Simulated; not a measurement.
Planning a run of the program on ZrSe2 (P-3m1). The input:

```yaml
crystal:
  lattice:
    - [3.766, 0.0, 0.0]
    - [-1.883, 3.261452, 0.0]
    - [0.0, 0.0, 6.15]
  atoms:
    - { symbol: Zr, position: [0.0, 0.0, 0.0] }
    - { symbol: Se, position: [0.6666666667, 0.3333333333, 0.7419461872] }
    - { symbol: Se, position: [0.3333333333, 0.6666666667, 0.2580538128] }
kpoints:
  mp_grid: { grid: [6, 6, 4] }
hamiltonian:
  xc: pbe
  pseudopotentials: { kind: paw, paw: { folder: soft_1 } }
scf:
  occupations: { method: fixed }
gw:
  n_empty_bands: 225
  ecut_chi: 120
  qp_bands: [v2, c2]
  qp_kpoints: band_edges
  screening: { model: contour_deformation }
```

```sh
dft run input.yaml --threads 3 --pin off --max-ram 92160MiB --backend cuda --events-out ev --progress --plain --runs-dir out --devices 1 --max-vram 13GiB
```

Q: Estimate wall time and host memory on 1 × NVIDIA H100 80GB HBM3 (shared by 6 runs) with 3 threads of AMD EPYC 7R13 (Zen 3), shared host.

It took 39 s; on shared hardware allow 20 s to 78 s. Peak host memory was 1.4 GiB. The sizes that set the cost: 1473 plane waves a state, 24 irreducible k points, 247 bands summed, 233 plane waves in the screening and 10 SCF cycles.

The screening grows as filled bands × empty bands × pairs of k points, times the square of the screening basis for the matrix.

[Paths, hosts, dates, memory and timing lines, banners, echoed tables and standing remarks are left out of the program output.]

[Logs are printed without paths, hosts, clocks, repeated set-up lines and the standing remarks that a program may print on its own settings, such as how far it seeks lower states.]

[Runs of the session that timed out or met a known fault of the program may be left out.]

[Cells called generated may have been cut or substituted from an entry of the Crystallography Open Database or the Materials Project.]

[Hosts, paths, dates, database ids (printed as entryN), source tags and the programs' standing remarks are cut or masked in the printed files.]
